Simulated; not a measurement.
# Collinear magnetic orders of MnSe, part 2 of 2

Wanted: the moments of MnSe and the energy of each order that was tried.

Plane-wave spin-polarised DFT; first run at PBE with U = 4 eV on Mn d; each input names its own settings.

So far, largest site moment (μB): step 2 (start 1: ferro +) 4.56; step 3 (start 2: antiferro q=(0,1/2,1/2) +−) 4.54; step 4 (run 3 (antiferro q=(0,0,1/2) +−)) 4.47.

The database entry behind the starting cell differs from later determinations by our own check (about 0.4 % short), so it need not match the best structure at ambient conditions.

### 5. Start 4: antiferro q=(0,1/2,1/2) +−

Level of this step: PBE with U = 4 eV on Mn d; plane-wave spin-polarised DFT, collinear, PAW, self-consistent single point; PAW set soft_1.

The density is converged from the given moments; the state reached depends on that start.

An open shell under U can end in several orbital states, so this order is run again from the occupation matrices of the lowest run so far.

Input file input.yaml:

```yaml
crystal:
  lattice:
    - [0.0, 2.72, 2.72]
    - [5.44, 0.0, 5.44]
    - [5.44, 2.72, 2.72]
  atoms:
    - { symbol: Mn, position: [0.0, 0.0, 0.0], spin: 4.5 }
    - { symbol: Mn, position: [0.0, 0.5, 0.0], spin: -4.5 }
    - { symbol: Se, position: [0.5, 0.0, 0.5] }
    - { symbol: Se, position: [0.5, 0.5, 0.5] }
magnetization:
  spin_polarized: true
kpoints:
  mp_grid: { grid: [8, 4, 8] }
hamiltonian:
  xc: pbe
  hubbard:
    occupation_matrices:
      a0_more:
        matrix:
          - [0.992, 0.0001, 0.0001, 0.0, -0.0003]
          - [0.0001, 0.9978, 0.0, 0.0002, 0.0]
          - [0.0001, 0.0, 0.9978, -0.0002, 0.0]
          - [0.0, 0.0002, -0.0002, 0.992, 0.0]
          - [-0.0003, 0.0, 0.0, 0.0, 0.9978]
      a0_less:
        matrix:
          - [0.1254, -0.0005, -0.0005, 0.0, 0.001]
          - [-0.0005, 0.024, 0.0, -0.0008, 0.0]
          - [-0.0005, 0.0, 0.024, 0.0008, 0.0]
          - [0.0, -0.0008, 0.0008, 0.1254, 0.0]
          - [0.001, 0.0, 0.0, 0.0, 0.024]
    sites:
      - { site: 0, l: d, u_eff: 4.0, starting_ns: [{ spin: up, occupation_matrix: a0_more }, { spin: down, occupation_matrix: a0_less }] }
      - { site: 1, l: d, u_eff: 4.0, starting_ns: [{ spin: up, occupation_matrix: a0_less }, { spin: down, occupation_matrix: a0_more }] }
    projectors: ortho-atomic
  pseudopotentials: { kind: paw, paw: { folder: soft_1 } }
scf:
  occupations: { method: fermi_dirac, width: 0.05 }
  lower_state_search: "off"
checkpoint:
  write: ground.run
  compress: false
  write_wavefunctions: false
  write_every: 100000
```

Run with:

```console
$ dft run input.yaml --threads 4 --pin off --max-ram 8192MiB --backend cpu --events-out ev --progress --plain --runs-dir out
```

Numbers of over 12 decimals in the logs are rounded to 6 here.

Output:

```text
[...]
Crystal: 4 atoms, lattice volume = 80.495 Å³
Basis set: ecut = 420 eV, 1539 PW (Γ)
Bands: 43, of which v1, the nominal top of the filled ones, is band 31 counted from 1 (30 counted from 0)
Symmetry: 2 space group operations
k-points: 132 of 256
[...]
Starting moments: Σ|m| = 9 μB on 2 of 4 sites
[...]
Free energy (F): -18735.684602 eV
[...]
Internal energy: -18735.683951 eV  (E = F + TS)
E sigma→0 (E₀):  -18735.684276 eV
Entropy (-TS):   -0.000651 eV (-0.163 meV/atom)
Fermi energy:    10.898323 eV
[...]
--- Specified on-site occupations, and those of the state reported ---
  electrons in the specified blocks: 10.6004 specified, 10.5362 found
[...]
Occupation matrices written to <dir>
[key lines of the parts left out:]
SCF converged after 12 iterations
Magnetization: 0.0000 μB (31.0000 up, 31.0000 down)
```

Run time: 2.6 s. Hardware: 4 threads of AMD EPYC 9R45, shared host; peak memory 0.97 GiB.

The run ends antiferromagnetic, with moments up to 4.54 μB, 6.71 meV an atom below the first run in free energy.

It ends on the same state as the earlier run of this order.

### 6. Order 5, typed as ferro +

An open shell under U can end in several orbital states, so this order is run again from the occupation matrices of the lowest run so far.

Changes to input.yaml since step 5:

```diff
@@ -3,8 +3,6 @@
     - [0.0, 2.72, 2.72]
-    - [5.44, 0.0, 5.44]
-    - [5.44, 2.72, 2.72]
+    - [2.72, 0.0, 2.72]
+    - [2.72, 2.72, 0.0]
   atoms:
     - { symbol: Mn, position: [0.0, 0.0, 0.0], spin: 4.5 }
-    - { symbol: Mn, position: [0.0, 0.5, 0.0], spin: -4.5 }
-    - { symbol: Se, position: [0.5, 0.0, 0.5] }
     - { symbol: Se, position: [0.5, 0.5, 0.5] }
@@ -13,3 +11,3 @@
 kpoints:
-  mp_grid: { grid: [8, 4, 8] }
+  mp_grid: { grid: [8, 8, 8] }
 hamiltonian:
@@ -34,3 +32,2 @@
       - { site: 0, l: d, u_eff: 4.0, starting_ns: [{ spin: up, occupation_matrix: a0_more }, { spin: down, occupation_matrix: a0_less }] }
-      - { site: 1, l: d, u_eff: 4.0, starting_ns: [{ spin: up, occupation_matrix: a0_less }, { spin: down, occupation_matrix: a0_more }] }
     projectors: ortho-atomic
```

Output:

```text
[...]
Crystal: 2 atoms, lattice volume = 40.247 Å³
Basis set: ecut = 420 eV, 749 PW (Γ)
Bands: 22, of which v1, the nominal top of the filled ones, is band 16 counted from 1 (15 counted from 0)
Symmetry: 4 space group operations
k-points: 150 of 512
[...]
Starting moments: Σ|m| = 4.5 μB on 1 of 2 sites
[...]
Free energy (F): -9367.828887 eV
[...]
Internal energy: -9367.828277 eV  (E = F + TS)
E sigma→0 (E₀):  -9367.828582 eV
Entropy (-TS):   -0.000610 eV (-0.305 meV/atom)
Fermi energy:    10.942900 eV
[...]
--- Specified on-site occupations, and those of the state reported ---
  electrons in the specified blocks: 5.3002 specified, 5.2599 found
[...]
Occupation matrices written to <dir>
[key lines of the parts left out:]
SCF converged after 10 iterations
Magnetization: 5.0000 μB (18.0000 up, 13.0000 down)
```

Run time: 1.3 s. Hardware: 4 threads; peak memory 0.53 GiB; 4.5 s of CPU time.

The run ends ferromagnetic, with moments up to 4.56 μB.

It ends on the same state as the earlier run of this order.

### 7. Energies of the orders

Lowest of the starts tried; no proof of the ground state. Ranking, by row:

```
               typed order        final state  order kept  energy over the lowest (meV an atom)  energy (meV a magnetic atom)  largest moment (μB)  net moment (μB a cell)  atoms
  antiferro q=(0,0,1/2) +-  antiferromagnetic         yes                                     0                             0                4.469                       0      4
antiferro q=(0,1/2,1/2) +-  antiferromagnetic         yes                                 15.79                         31.58                4.537                       0      4
                   ferro +      ferromagnetic         yes                                  22.5                         44.99                4.564                       5      2
```

### 8. Against a Heisenberg model

Couplings from a run on the lowest state (constrained moments), for some of the shells:

```csv
pair,distance (Å),mean J (meV),range within the shell (meV)
Mn–Mn,3.85,-0.0652,0.015
Mn–Mn,5.44,-2.14,0
Mn–Mn,6.66,-0.137,0.022
Mn–Mn,7.69,-0.301,0.023
Mn–Mn,8.60,-0.109,0
Mn–Mn,9.42,-0.0313,0
Mn–Mn,10.18,-1.7e-4,0
```

With E = −Σ J e·e over ordered pairs, summed pair by pair out to 10.88 Å, the orders cost (meV a magnetic atom):

| typed order | self-consistent | from the couplings |
| --- | --- | --- |
| antiferro q=(0,0,1/2) +- | 0.0 | 0.0 |
| antiferro q=(0,1/2,1/2) +- | 31.6 | 24.2 |
| ferro + | 45.0 | 33.1 |

### 9. Summary of results

- lowest state found: antiferromagnetic (typed antiferro q=(0,0,1/2) +−)
- largest site moment in that state: 4.47 μB
- net moment a cell in that state: 0 μB
- next state: antiferromagnetic, 31.6 meV a magnetic atom higher

What this shows: Of the runs that finished, the antiferromagnetic state from the start «antiferro q=(0,0,1/2) +−» lies lowest, with moments up to 4.47 μB, 32 meV a magnetic atom below the next, another antiferromagnetic state. The moments on Mn change by no more than 3 % between the orders, so they keep their size. The couplings rank the orders as the self-consistent runs do; the largest miss is 11.9 meV, on an order at 45.0 meV.

To bear in mind: Only the starts of this study were tried, which is no proof of the ground state: further patterns and wavevectors are not in the ranking. The cell is a database entry; whether it is the phase that this substance takes at low temperature was not checked, so the results belong to this structure alone. The program's own search for lower states was off in the run that this rests on. The orders may have ended in unlike orbital states under U, so the ranking may not be one of magnetic orders alone and the state may not be the lowest.

[Logs and program files are shortened in this print: banners, set-up blocks, solver, clock and traceback lines can be left out without a mark of their own.]

[Logs are printed without paths, hosts, clocks, repeated set-up lines and the standing remarks that a program may print on its own settings, such as how far it seeks lower states.]

[Hosts, paths, dates, database ids (printed as entryN), source tags and the programs' standing remarks are cut or masked in the printed files.]

[Where a cell is said to come from a database of computed structures, the database is the Materials Project.]
